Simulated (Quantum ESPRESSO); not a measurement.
# Angle-resolved view of monolayer T-TaS2, part 2 of 13

Aim: the bands that angle-resolved photoemission would see on monolayer T-TaS2, and the vacuum level. The plain 1×1 cell leaves out the charge-density wave that the real sheet forms.

Quantum ESPRESSO 7.5; DFT, PBE, plane waves, ultrasoft GBRV pseudopotentials, scalar-relativistic (the session's first sound run).

So far. Step 2 (The crystal that the slab is cut from: self-consistent …): The run ends at a pressure of 8.54 GPa, with forces up to 1.2 eV/Å.

### 3. The crystal that the slab is cut from: levels for the DOS

The levels for the density of states are solved on the fixed potential, without another SCF cycle.

The input, nscf.in:

```
&control
  calculation = 'nscf'
  prefix = 'pes'
  outdir = './tmp'
  pseudo_dir = './pp'
  verbosity = 'high'
/
&system
  ibrav = 0
  nat = 3
  ntyp = 2
  ecutwfc = 40.0
  ecutrho = 200.0
  occupations = 'smearing'
  nbnd = 25
  smearing = 'fd'
  degauss = 0.00147
/
&electrons
  conv_thr = 1.8e-08
  mixing_beta = 0.5
  electron_maxstep = 120
  diago_full_acc = .true.
/
ATOMIC_SPECIES
Ta 180.9479 ta_pbe_v1.uspp.F.UPF
S 32.0600 s_pbe_v1.4.uspp.F.UPF
CELL_PARAMETERS angstrom
 3.350000000 0.000000000 0.000000000
 -1.675000000 2.901185103 0.000000000
 0.000000000 0.000000000 5.860000000
ATOMIC_POSITIONS crystal
Ta 0.000000000 0.000000000 0.000000000
S 0.666666667 0.333333333 0.750000000
S 0.333333333 0.666666667 0.250000000
K_POINTS automatic
12 12 6 0 0 0
```

Command:

```sh
> OMP_NUM_THREADS=1 mpirun -n 4 pw.x -nk 4 -in nscf.in > nscf.out
```

The log of the run:

```text
[banner, memory and clock lines left out]
Program PWSCF v.7.5 starts

          URL

     Atomic positions and unit cell read from directory:
     ./tmp/pes.save/

     Message from routine setup:
     using ibrav=0 with symmetry is DISCOURAGED, use correct ibrav instead

     G-vector sticks info

     bravais-lattice index     =            0
     lattice parameter (alat)  =       6.3306  a.u.
     unit-cell volume          =     384.3390 (a.u.)^3
     number of atoms/cell      =            3
     number of atomic types    =            2
     number of electrons       =        25.00
     number of Kohn-Sham states=           25
     kinetic-energy cutoff     =      40.0000  Ry
     charge density cutoff     =     200.0000  Ry
     Exchange-correlation=  SLA  PW   PBX  PBC
                           (   1   4   3   4   0   0   0)

     celldm(1)=   6.330583  celldm(2)=   0.000000  celldm(3)=   0.000000
     celldm(4)=   0.000000  celldm(5)=   0.000000  celldm(6)=   0.000000

     crystal axes: (cart. coord. in units of alat)
               a(1) = (   1.000000   0.000000   0.000000 )
               a(2) = (  -0.500000   0.866025   0.000000 )
               a(3) = (   0.000000   0.000000   1.749254 )

     reciprocal axes: (cart. coord. in units 2 pi/alat)
               b(1) = (  1.000000  0.577350 -0.000000 )
               b(2) = (  0.000000  1.154701  0.000000 )
               b(3) = (  0.000000 -0.000000  0.571672 )

     PseudoPot. # 1 for Ta read from file:
     ./pp/ta_pbe_v1.uspp.F.UPF
     Pseudo is Ultrasoft + core correction, Zval = 13.0
     Generated by new atomic code, or converted to UPF format
     Using radial grid of  921 points,  7 beta functions with:
                l(1) =   0
                l(2) =   0
                l(3) =   1
                l(4) =   1
                l(5) =   2
                l(6) =   2
                l(7) =   3
     Q(r) pseudized with  6 coefficients,  rinner =    1.300   1.300   1.300
                                                       1.300   1.300   1.300
                                                       1.300

     PseudoPot. # 2 for S  read from file:
     ./pp/s_pbe_v1.4.uspp.F.UPF
     Pseudo is Ultrasoft + core correction, Zval =  6.0
     Generated by new atomic code, or converted to UPF format
     Using radial grid of  907 points,  6 beta functions with:
                l(1) =   0
                l(2) =   0
                l(3) =   1
                l(4) =   1
                l(5) =   2
                l(6) =   2
     Q(r) pseudized with  8 coefficients,  rinner =    1.300   1.300   1.300
                                                       1.300   1.300

     atomic species   valence    mass     pseudopotential
     Ta               13.00   180.94790     Ta( 1.00)
     S                 6.00    32.06000     S ( 1.00)

     12 Sym. Ops., with inversion, found

                                    s                        frac. trans.

      isym =  1     identity

 cryst.   s( 1) = (     1          0          0      )
                  (     0          1          0      )
                  (     0          0          1      )

 cart.    s( 1) = (  1.0000000  0.0000000  0.0000000 )
                  (  0.0000000  1.0000000  0.0000000 )
                  (  0.0000000  0.0000000  1.0000000 )

      isym =  2     180 deg rotation - cart. axis [1,0,0]

 cryst.   s( 2) = (     1          0          0      )
                  (    -1         -1          0      )
                  (     0          0         -1      )

 cart.    s( 2) = (  1.0000000  0.0000000  0.0000000 )
                  (  0.0000000 -1.0000000  0.0000000 )
                  (  0.0000000  0.0000000 -1.0000000 )

      isym =  3     120 deg rotation - cryst. axis [0,0,1]

 cryst.   s( 3) = (     0          1          0      )
                  (    -1         -1          0      )
                  (     0          0          1      )

 cart.    s( 3) = ( -0.5000000 -0.8660254  0.0000000 )
                  (  0.8660254 -0.5000000  0.0000000 )
                  (  0.0000000  0.0000000  1.0000000 )

      isym =  4     120 deg rotation - cryst. axis [0,0,-1]

 cryst.   s( 4) = (    -1         -1          0      )
                  (     1          0          0      )
                  (     0          0          1      )

 cart.    s( 4) = ( -0.5000000  0.8660254  0.0000000 )
                  ( -0.8660254 -0.5000000  0.0000000 )
                  (  0.0000000  0.0000000  1.0000000 )

      isym =  5     180 deg rotation - cryst. axis [0,1,0]

 cryst.   s( 5) = (    -1         -1          0      )
[...]
cart.    s( 5) = ( -0.5000000 -0.8660254  0.0000000 )
[...]
isym =  6     180 deg rotation - cryst. axis [1,1,0]

 cryst.   s( 6) = (     0          1          0      )
[...]
cart.    s( 6) = ( -0.5000000  0.8660254  0.0000000 )
[...]
isym =  7     inversion

 cryst.   s( 7) = (    -1          0          0      )
[...]
cart.    s( 7) = ( -1.0000000  0.0000000  0.0000000 )
[...]
isym =  8     inv. 180 deg rotation - cart. axis [1,0,0]

 cryst.   s( 8) = (    -1          0          0      )
[...]
cart.    s( 8) = ( -1.0000000  0.0000000  0.0000000 )
[...]
isym =  9     inv. 120 deg rotation - cryst. axis [0,0,1]

 cryst.   s( 9) = (     0         -1          0      )
[...]
cart.    s( 9) = (  0.5000000  0.8660254  0.0000000 )
[...]
isym = 10     inv. 120 deg rotation - cryst. axis [0,0,-1]

 cryst.   s(10) = (     1          1          0      )
[...]
cart.    s(10) = (  0.5000000 -0.8660254  0.0000000 )
[...]
isym = 11     inv. 180 deg rotation - cryst. axis [0,1,0]

 cryst.   s(11) = (     1          1          0      )
                  (     0         -1          0      )
                  (     0          0          1      )

 cart.    s(11) = (  0.5000000  0.8660254  0.0000000 )
                  (  0.8660254 -0.5000000  0.0000000 )
                  (  0.0000000  0.0000000  1.0000000 )

      isym = 12     inv. 180 deg rotation - cryst. axis [1,1,0]

 cryst.   s(12) = (     0         -1          0      )
                  (    -1          0          0      )
                  (     0          0          1      )

 cart.    s(12) = (  0.5000000 -0.8660254  0.0000000 )
                  ( -0.8660254 -0.5000000  0.0000000 )
                  (  0.0000000  0.0000000  1.0000000 )

   Cartesian axes

     site n.     atom                  positions (alat units)
[...]
0.0000

          k = 0.0000 0.0000 0.1906 (  1660 PWs)   bands (ev):

   -58.0897 -24.5603 -24.5341 -24.5341  -4.2871  -2.7489   4.5384   6.4448
     6.4448   7.6924   9.7801   9.7801  10.7095  10.7095  11.8035  15.0946
    15.0946  16.0049  17.3706  19.7490  19.7490  20.6336  22.6182  23.1792
    23.1792

     occupation numbers
     1.0000   1.0000   1.0000   1.0000   1.0000   1.0000   1.0000   1.0000
[...]
0.0000

          k = 0.0000 0.0000-0.2858 (  1642 PWs)   bands (ev):

[...]
23.2203

     occupation numbers
[...]
0.0000

          k = 0.0000 0.0962 0.0000 (  1641 PWs)   bands (ev):

[...]
23.9699

     occupation numbers
[...]
0.0000

          k = 0.0000 0.0962 0.0953 (  1644 PWs)   bands (ev):

[...]
24.0587

     occupation numbers
[...]
0.0000

          k = 0.0000 0.0962 0.1906 (  1650 PWs)   bands (ev):

[...]
23.3875

     occupation numbers
[...]
0.0000

          k = 0.0000 0.0962-0.2858 (  1654 PWs)   bands (ev):

[...]
22.7421

     occupation numbers
[...]
k = 0.0000 0.1925 0.0000 (  1645 PWs)   bands (ev):

[...]
occupation numbers
[...]
k = 0.0000 0.1925 0.0953 (  1653 PWs)   bands (ev):

[...]
occupation numbers
[...]
k = 0.0000 0.1925 0.1906 (  1659 PWs)   bands (ev):

[...]
occupation numbers
[...]
k = 0.0000 0.1925-0.2858 (  1654 PWs)   bands (ev):

[...]
occupation numbers
[...]
k = 0.0000 0.2887 0.0000 (  1647 PWs)   bands (ev):

[...]
occupation numbers
[...]
k = 0.0000 0.2887 0.0953 (  1652 PWs)   bands (ev):

[...]
occupation numbers
[...]
k = 0.0000 0.2887 0.1906 (  1647 PWs)   bands (ev):

[...]
occupation numbers
[...]
k = 0.0000 0.2887-0.2858 (  1646 PWs)   bands (ev):

[...]
occupation numbers
[...]
k = 0.0000 0.3849 0.0000 (  1639 PWs)   bands (ev):

[...]
k = 0.0000 0.3849 0.0953 (  1636 PWs)   bands (ev):

[...]
k = 0.0000 0.3849 0.1906 (  1647 PWs)   bands (ev):

[...]
k = 0.0000 0.3849-0.2858 (  1654 PWs)   bands (ev):

[...]
k = 0.0000 0.4811 0.0000 (  1639 PWs)   bands (ev):

[...]
k = 0.0000 0.4811-0.2858 (  1656 PWs)   bands (ev):

[...]
k = 0.0000-0.5774 0.0000 (  1646 PWs)   bands (ev):

[...]
k = 0.0000-0.5774 0.0953 (  1642 PWs)   bands (ev):

[...]
k = 0.0000-0.5774 0.1906 (  1632 PWs)   bands (ev):

[...]
k = 0.0000-0.5774-0.2858 (  1648 PWs)   bands (ev):

[...]
k = 0.0833 0.1443-0.2858 (  1656 PWs)   bands (ev):

[...]
k = 0.0833 0.2406-0.2858 (  1656 PWs)   bands (ev):

[...]
k = 0.0833 0.3368-0.2858 (  1644 PWs)   bands (ev):

[...]
k = 0.0833 0.4330-0.2858 (  1642 PWs)   bands (ev):

[...]
k = 0.0833 0.5292-0.2858 (  1646 PWs)   bands (ev):

[...]
k = 0.1667 0.2887-0.2858 (  1642 PWs)   bands (ev):

[...]
k = 0.1667 0.3849-0.2858 (  1636 PWs)   bands (ev):

[...]
k = 0.1667 0.4811-0.2858 (  1632 PWs)   bands (ev):

[...]
k = 0.1667 0.5774-0.2858 (  1624 PWs)   bands (ev):

[...]
k = 0.2500 0.4330 0.0953 (  1635 PWs)   bands (ev):

[...]
k = 0.2500 0.4330 0.1906 (  1633 PWs)   bands (ev):

[...]
k = 0.2500 0.4330-0.2858 (  1638 PWs)   bands (ev):

[...]
k = 0.2500 0.5292 0.0000 (  1633 PWs)   bands (ev):

[...]
k = 0.2500 0.5292 0.0953 (  1636 PWs)   bands (ev):

[...]
k = 0.2500 0.5292 0.1906 (  1633 PWs)   bands (ev):

[...]
k = 0.3333 0.5774 0.0000 (  1632 PWs)   bands (ev):

[...]
k = 0.3333 0.5774 0.0953 (  1620 PWs)   bands (ev):

[...]
k = 0.3333 0.5774 0.1906 (  1626 PWs)   bands (ev):

[...]
k = 0.0000 0.1925-0.0953 (  1653 PWs)   bands (ev):

[...]
k = 0.0000 0.1925-0.1906 (  1659 PWs)   bands (ev):

[...]
k = 0.0000 0.2887-0.0953 (  1652 PWs)   bands (ev):

[...]
k = 0.0000 0.2887-0.1906 (  1647 PWs)   bands (ev):

[...]
k = 0.0000 0.3849-0.0953 (  1636 PWs)   bands (ev):

[...]
k = 0.0000 0.3849-0.1906 (  1647 PWs)   bands (ev):

[...]
k = 0.0000 0.4811-0.0953 (  1640 PWs)   bands (ev):

[...]
k = 0.0000 0.4811-0.1906 (  1639 PWs)   bands (ev):

[...]
k =-0.0833 0.2406-0.0953 (  1649 PWs)   bands (ev):

[...]
k =-0.0833 0.2406-0.1906 (  1651 PWs)   bands (ev):

[...]
k =-0.0833 0.3368-0.0953 (  1644 PWs)   bands (ev):

[...]
k =-0.0833 0.3368-0.1906 (  1641 PWs)   bands (ev):

[...]
k =-0.0833 0.4330-0.0953 (  1633 PWs)   bands (ev):

[...]
k =-0.0833 0.4330-0.1906 (  1644 PWs)   bands (ev):

[...]
k =-0.0833 0.5292-0.0953 (  1637 PWs)   bands (ev):

[...]
occupation numbers
[...]
k =-0.0833 0.5292-0.1906 (  1641 PWs)   bands (ev):

[...]
occupation numbers
[...]
k =-0.1667 0.3849-0.0953 (  1639 PWs)   bands (ev):

[...]
occupation numbers
[...]
k =-0.1667 0.3849-0.1906 (  1641 PWs)   bands (ev):

[...]
occupation numbers
[...]
k =-0.1667 0.4811-0.0953 (  1636 PWs)   bands (ev):

[...]
23.6982

     occupation numbers
[...]
0.0000

          k =-0.1667 0.4811-0.1906 (  1636 PWs)   bands (ev):

[...]
23.6037

     occupation numbers
[...]
0.0000

          k =-0.2500 0.5292-0.0953 (  1636 PWs)   bands (ev):

[...]
23.5399

     occupation numbers
[...]
1.0000   1.0000   1.0000   1.0000   0.0000   0.0000   0.0000   0.0000
     0.0000   0.0000   0.0000   0.0000   0.0000   0.0000   0.0000   0.0000
     0.0000

          k =-0.2500 0.5292-0.1906 (  1633 PWs)   bands (ev):

   -58.0753 -24.7809 -24.6941 -24.4942  -2.4557  -2.2154   4.5412   5.1904
     5.8752   6.7070   7.0350   7.5010  11.4775  12.2069  13.0044  14.8218
    16.3432  17.2843  18.3664  19.5218  19.9236  20.5918  22.2226  22.6605
    23.1393

     occupation numbers
     1.0000   1.0000   1.0000   1.0000   1.0000   1.0000   1.0000   1.0000
     1.0000   1.0000   1.0000   1.0000   0.0000   0.0000   0.0000   0.0000
     0.0000   0.0000   0.0000   0.0000   0.0000   0.0000   0.0000   0.0000
     0.0000

     the Fermi energy is    10.7177 ev
     (compare with:    10.7177 eV, computed in scf)

     XML data file, pseudopotentials, collected wavefunctions

                                        0.00s GPU  (    1436 calls)
```

Wall time 20 s (4 MPI ranks of Intel Xeon Platinum 8259CL at 2.50GHz (Skylake/Cascade Lake), shared host); 78 s of CPU time.

(Continued in part 3 of 13.)

[Logs are printed without paths, hosts, clocks, repeated set-up lines and the standing remarks that a program may print on its own settings, such as how far it seeks lower states.]

[Hosts, paths, dates, database ids (printed as entryN), source tags and the programs' standing remarks are cut or masked in the printed files.]

[Maps of the electrostatic potential energy from the unnamed code leave out the sawtooth potential of an applied field or a dipole correction, so their vacuum need not be flat; work functions include it.]
